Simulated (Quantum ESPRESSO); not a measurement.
**MgO (Periclase): modes at Γ and the response to a field**

Aim: the zone-centre modes of MgO (Periclase).

Main program and level: Quantum ESPRESSO 7.5; DFT LDA, scalar-relativistic, plane waves, PseudoDojo norm-conserving pseudopotentials.

**Measured values to reproduce.**

For MgO, rock-salt (unstrained reference value), “Band gap bowing in NixMg1−xO” (2016, pmc:4977526) quotes earlier work: lattice constant a (cubic lattice constant, quoted from earlier experiment) 4.212 Å [literature experimental value used as input for Vegard's law in the calculations; sample …].

For MgO, rocksalt (wedged single crystal slab, 295 K), “Infrared Optical Properties of Ferropericlase (Mg1-xFexO): Experiment and Theory” (2007, arxiv:0704.2267) gives, by infrared reflectance, oscillator fit: ε∞ (high-frequency dielectric constant) 2.95 ± 0.1; infrared mode (TO phonon at Gamma (T1u)) 396.5 cm⁻¹.

The database entry behind the starting cell differs from later determinations by our own check (about 0.1 % long), so it need not match the best structure at ambient conditions.

### 1. Starting point

Symmetry: Fm-3m, No. 225, cubic system. Conventional cell: a = 4.217 Å, b = 4.217 Å, c = 4.217 Å, α = 90.00°, β = 90.00°, γ = 90.00°. Nearest to Mg lie 6 O at 2.11 Å. Nearest to O lie 6 Mg at 2.11 Å. Farther neighbours and most contacts between anions are not listed.

### 2. A probe with smearing

Before anything dear is run, a loose run with smearing shows whether this is a metal and how far the cell is from rest.

Contents of probe.in:

```
&CONTROL
  calculation = 'scf'
  prefix      = 'x'
  outdir      = './tmp'
  pseudo_dir  = './pseudo'
  tprnfor     = .true.
  tstress     = .true.
  verbosity   = 'high'
/
&SYSTEM
  ibrav       = 0
  nat         = 2
  ntyp        = 2
  ecutwfc     = 92.0
  occupations = 'smearing'
  smearing    = 'gaussian'
  degauss     = 0.01
/
&ELECTRONS
  conv_thr         = 1.0d-07
  mixing_beta      = 0.7
  electron_maxstep = 100
/
ATOMIC_SPECIES
 Mg     24.3050  Mg.upf
 O      15.9990  O.upf
CELL_PARAMETERS angstrom
    -2.108500000    0.000000000    2.108500000
     0.000000000    2.108500000    2.108500000
    -2.108500000    2.108500000    0.000000000
ATOMIC_POSITIONS crystal
 Mg     0.000000000   0.000000000   0.000000000
 O      0.500000000   0.500000000   0.500000000
K_POINTS automatic
 8 8 8 0 0 0
```

Command:

```bash
> OMP_NUM_THREADS=1 mpirun -n 4 pw.x -nk 4 -in probe.in > probe.out
```

Log:

```text
[banners, grids, parts of the stress and lines that vanish by symmetry left out]
Program PWSCF v.7.5
     Message from routine setup:
     using ibrav=0 with symmetry is DISCOURAGED, use correct ibrav instead
[...]
kinetic-energy cutoff     =      92.0000  Ry
     charge density cutoff     =     368.0000  Ry
     scf convergence threshold =      1.0E-07
[...]
Exchange-correlation= SLA  PW   NOGX NOGC
                           (   1   4   0   0   0   0   0)
[...]
48 Sym. Ops., with inversion, found
[...]
(     0          1          0      )
                  (     0          0          1      )
[...]
(  0.0000000  1.0000000  0.0000000 )
                  ( -0.0000000 -0.0000000  1.0000000 )
[...]
(     1          0         -1      )
                  (     0          0         -1      )
[...]
( -0.0000000 -1.0000000 -0.0000000 )
[...]
(     0          1         -1      )
                  (     0          1          0      )
[...]
( -1.0000000  0.0000000  0.0000000 )
                  (  0.0000000  1.0000000 -0.0000000 )
[...]
number of k points=    29  Gaussian smearing, width (Ry)=  0.0100
[...]
End of self-consistent calculation
[...]
the Fermi energy is    10.1911 ev
!    total energy              =    -151.83408227 Ry
[...]
convergence has been achieved in   7 iterations
[...]
atom    1 type  1   force =     0.00000000    0.00000000   -0.00000000
     atom    2 type  2   force =     0.00000000   -0.00000000    0.00000000
[...]
Total force =     0.000000     Total SCF correction =     0.000000
[...]
total   stress  (Ry/bohr**3)                   (kbar)     P=      -64.73
[...]
XML data file, charge density, pseudopotentials, collected wavefunctions

   JOB DONE.
```

It took 3 s on 4 MPI ranks of Arm Neoverse V1, shared host.

Read from the output:

| Property | Result |
| --- | --- |
| volume per atom | 9.374 Å³ |
| pressure | -6.473 GPa |
| gap on the k-mesh | 4.655 eV |

A gap of 4.7 eV opens on this mesh, so the crystal is taken as an insulator; the start stands at -6.5 GPa.

### 3. Relaxing the cell and atoms

The relaxation runs at a cutoff a fifth above that of the response, since stress converges more slowly with the basis than frequencies do. Forces and stress are brought to rest with tight thresholds.

Contents of relax.in:

```
&CONTROL
  calculation   = 'vc-relax'
  prefix        = 'x'
  outdir        = './tmp'
  pseudo_dir    = './pseudo'
  tprnfor       = .true.
  tstress       = .true.
  forc_conv_thr = 2.0d-05
  etot_conv_thr = 1.0d-07
  nstep         = 40
/
&SYSTEM
  ibrav       = 0
  nat         = 2
  ntyp        = 2
  ecutwfc     = 110
  occupations = 'fixed'
  nbnd        = 10
/
&ELECTRONS
  conv_thr         = 1.0d-11
  mixing_beta      = 0.7
  electron_maxstep = 100
/
&IONS
/
&CELL
  press_conv_thr = 0.2
/
ATOMIC_SPECIES
 Mg     24.3050  Mg.upf
 O      15.9990  O.upf
CELL_PARAMETERS angstrom
    -2.108500000    0.000000000    2.108500000
     0.000000000    2.108500000    2.108500000
    -2.108500000    2.108500000    0.000000000
ATOMIC_POSITIONS crystal
 Mg     0.000000000   0.000000000   0.000000000
 O      0.500000000   0.500000000   0.500000000
K_POINTS automatic
 8 8 8 0 0 0
```

Command:

```bash
> OMP_NUM_THREADS=1 mpirun -n 4 pw.x -nk 4 -in relax.in > relax.out
```

Log:

```text
[banners, grids, parts of the stress and lines that vanish by symmetry left out]
[banner, memory and clock lines left out]
Program PWSCF v.7.5

[...]
kinetic-energy cutoff     =     110.0000  Ry
     charge density cutoff     =     440.0000  Ry
     scf convergence threshold =      1.0E-11
[...]
energy convergence thresh.=      1.0E-07
     force convergence thresh. =      2.0E-05
     press convergence thresh. =      2.0E-01
     Exchange-correlation= SLA  PW   NOGX NOGC
                           (   1   4   0   0   0   0   0)
[...]
48 Sym. Ops., with inversion, found
[...]
number of k points=    29
[...]
End of self-consistent calculation
[...]
highest occupied, lowest unoccupied level (ev):     7.6475   12.3031
!    total energy              =    -151.83410702 Ry
[...]
convergence has been achieved in  14 iterations
[...]
atom    1 type  1   force =    -0.00000000   -0.00000000    0.00000000
     atom    2 type  2   force =     0.00000000    0.00000000   -0.00000000
     Total force =     0.000000     Total SCF correction =     0.000000
[...]
total   stress  (Ry/bohr**3)                   (kbar)     P=      -64.28
[...]
number of bfgs steps    =   0
[...]
CELL_PARAMETERS (angstrom)
[...]
ATOMIC_POSITIONS (crystal)
Mg               0.0000000000        0.0000000000       -0.0000000000
O                0.5000000000        0.5000000000        0.5000000000
[...]
New effective cutoffs (rho, wfc):  449.28  112.43
[...]
End of self-consistent calculation
[...]
highest occupied, lowest unoccupied level (ev):     8.0585   13.0422
!    total energy              =    -151.83520429 Ry
[...]
convergence has been achieved in   7 iterations
[...]
atom    1 type  1   force =     0.00000000    0.00000000    0.00000000
     atom    2 type  2   force =    -0.00000000    0.00000000   -0.00000000
     Total force =     0.000000     Total SCF correction =     0.000000
[...]
total   stress  (Ry/bohr**3)                   (kbar)     P=      -12.96
[...]
number of bfgs steps    =   1
[...]
CELL_PARAMETERS (angstrom)
[...]
ATOMIC_POSITIONS (crystal)
Mg               0.0000000000        0.0000000000       -0.0000000000
O                0.5000000000        0.5000000000        0.5000000000
[...]
New effective cutoffs (rho, wfc):  451.73  113.04
[...]
End of self-consistent calculation
[...]
highest occupied, lowest unoccupied level (ev):     8.1623   13.2293
!    total energy              =    -151.83524545 Ry
[...]
convergence has been achieved in   7 iterations
[...]
atom    1 type  1   force =    -0.00000000    0.00000000    0.00000000
     atom    2 type  2   force =     0.00000000    0.00000000    0.00000000
     Total force =     0.000000     Total SCF correction =     0.000000
[...]
total   stress  (Ry/bohr**3)                   (kbar)     P=        0.87
[...]
number of bfgs steps    =   2
[...]
CELL_PARAMETERS (angstrom)
[...]
ATOMIC_POSITIONS (crystal)
[...]
New effective cutoffs (rho, wfc):  451.57  113.00
[...]
End of self-consistent calculation
[...]
highest occupied, lowest unoccupied level (ev):     8.1558   13.2176
!    total energy              =    -151.83524563 Ry
[...]
convergence has been achieved in   5 iterations
[...]
atom    1 type  1   force =    -0.00000000   -0.00000000   -0.00000000
     atom    2 type  2   force =     0.00000000    0.00000000    0.00000000
     Total force =     0.000000     Total SCF correction =     0.000000
[...]
total   stress  (Ry/bohr**3)                   (kbar)     P=       -0.01
[...]
number of bfgs steps    =   3
[...]
small trust_radius: resetting bfgs history
[...]
CELL_PARAMETERS (angstrom)
[...]
ATOMIC_POSITIONS (crystal)
[...]
New effective cutoffs (rho, wfc):  451.57  113.00
[...]
End of self-consistent calculation
[...]
highest occupied, lowest unoccupied level (ev):     8.1559   13.2177
!    total energy              =    -151.83524563 Ry
[...]
convergence has been achieved in   1 iterations
[...]
atom    1 type  1   force =     0.00000000   -0.00000000   -0.00000000
     atom    2 type  2   force =    -0.00000000    0.00000000   -0.00000000
     Total force =     0.000000     Total SCF correction =     0.000000
[...]
total   stress  (Ry/bohr**3)                   (kbar)     P=        0.00
[...]
bfgs converged in   5 scf cycles and   4 bfgs steps
[...]
End of BFGS Geometry Optimization
     Final enthalpy           =    -151.8352456309 Ry
     File ./tmp/x.bfgs deleted, as requested
[...]
CELL_PARAMETERS (angstrom)
[...]
ATOMIC_POSITIONS (crystal)
Mg               0.0000000000       -0.0000000000        0.0000000000
O                0.5000000000        0.5000000000        0.5000000000
[...]
Final scf calculation at the relaxed structure.
[...]
kinetic-energy cutoff     =     110.0000  Ry
     charge density cutoff     =     440.0000  Ry
     scf convergence threshold =      1.0E-13
[...]
press convergence thresh. =      2.0E-01
     Exchange-correlation= SLA  PW   NOGX NOGC
                           (   1   4   0   0   0   0   0)
[...]
48 Sym. Ops., with inversion, found
[...]
number of k points=    29
[...]
End of self-consistent calculation
[...]
highest occupied, lowest unoccupied level (ev):     8.1559   13.2177
!    total energy              =    -151.83524372 Ry
[...]
convergence has been achieved in  12 iterations
[...]
atom    1 type  1   force =    -0.00000000   -0.00000000    0.00000000
     atom    2 type  2   force =    -0.00000000   -0.00000000   -0.00000000
     Total force =     0.000000     Total SCF correction =     0.000000
[...]
total   stress  (Ry/bohr**3)                   (kbar)     P=        0.02
[...]
XML data file, charge density, pseudopotentials, collected wavefunctions
```

It took 17 s on 4 MPI ranks; 70 s of CPU time.

The steps of the relaxation:

```csv
step,energy less that of the first step (eV),largest force (eV/Å),pressure (GPa),volume (Å³)
1,0.0000,0.0000,-6.43,18.75
2,-0.0149,0.0000,-1.30,18.14
3,-0.0155,0.0000,0.09,17.99
4,-0.0155,0.0000,0.00,18.00
5,-0.0155,0.0000,0.00,18.00
6,-0.0155,0.0000,0.00,18.00
```

```csv
"conventional cell, symmetrised",before,after,change
a (Å),4.217,4.160,-1.3 %
b (Å),4.217,4.160,-1.3 %
c (Å),4.217,4.160,-1.3 %
volume (Å³/atom),9.37,9.00,-4.0 %
```

The relaxed structure:

```
CELL_PARAMETERS angstrom
-2.08016 0.00000 2.08016
0.00000 2.08016 2.08016
-2.08016 2.08016 0.00000
ATOMIC_POSITIONS crystal
Mg 0.00000 0.00000 0.00000
O 0.50000 0.50000 0.50000
```

The last row of the table of steps is pw.x's closing run on a basis chosen anew for the final cell, so its energy can jump.

This step gave:

```
volume per atom   : 9.001 Å³
pressure          : 0.002 GPa
gap on the k-mesh : 5.062 eV
```

The volume changes by -4.0 % from the cell with which this run began.

### 4. Self-consistent run for the response

The response is built on this ground state, so it is converged far tighter than an energy would need. With a gap, occupations are fixed, which also allows the response to an electric field.

Contents of scf.in:

```
&CONTROL
  calculation = 'scf'
  prefix      = 'x'
  outdir      = './tmp'
  pseudo_dir  = './pseudo'
  tprnfor     = .true.
  tstress     = .true.
/
&SYSTEM
  ibrav       = 0
  nat         = 2
  ntyp        = 2
  ecutwfc     = 92.0
  occupations = 'fixed'
  nbnd        = 10
/
&ELECTRONS
  conv_thr         = 1.0d-12
  mixing_beta      = 0.7
  electron_maxstep = 100
/
ATOMIC_SPECIES
 Mg     24.3050  Mg.upf
 O      15.9990  O.upf
CELL_PARAMETERS angstrom
    -2.080156975    0.000000000    2.080156975
     0.000000000    2.080156975    2.080156975
    -2.080156975    2.080156975    0.000000000
ATOMIC_POSITIONS crystal
 Mg     0.000000000   0.000000000   0.000000000
 O      0.500000000   0.500000000   0.500000000
K_POINTS automatic
 8 8 8 0 0 0
```

Command:

```bash
> OMP_NUM_THREADS=1 mpirun -n 4 pw.x -nk 4 -in scf.in > scf.out
```

Log:

```text
[banners, grids, parts of the stress and lines that vanish by symmetry left out]
[banner, memory and clock lines left out]
Program PWSCF v.7.5

[...]
kinetic-energy cutoff     =      92.0000  Ry
     charge density cutoff     =     368.0000  Ry
     scf convergence threshold =      1.0E-12
[...]
Exchange-correlation= SLA  PW   NOGX NOGC
                           (   1   4   0   0   0   0   0)
[...]
48 Sym. Ops., with inversion, found
[...]
number of k points=    29
[...]
End of self-consistent calculation
[...]
highest occupied, lowest unoccupied level (ev):     8.1559   13.2177
!    total energy              =    -151.83521845 Ry
[...]
convergence has been achieved in  12 iterations
[...]
atom    1 type  1   force =     0.00000000    0.00000000   -0.00000000
     atom    2 type  2   force =    -0.00000000   -0.00000000    0.00000000
     Total force =     0.000000     Total SCF correction =     0.000000
[...]
total   stress  (Ry/bohr**3)                   (kbar)     P=       -0.08
[...]
XML data file, charge density, pseudopotentials, collected wavefunctions
```

Wall time 3.8 s (4 MPI ranks).

Numbers from this step:

```yaml
pressure: -0.008 GPa
```

The cell stands at -0.008 GPa, close enough for phonons.

(Continued in part 2 of 2.)

[Host names and launcher messages were left out of these logs when they were recorded.]

[Logs are printed without paths, hosts, clocks, repeated set-up lines and the standing remarks that a program may print on its own settings, such as how far it seeks lower states.]

[Hosts, paths, dates, database ids (printed as entryN), source tags and the programs' standing remarks are cut or masked in the printed files.]
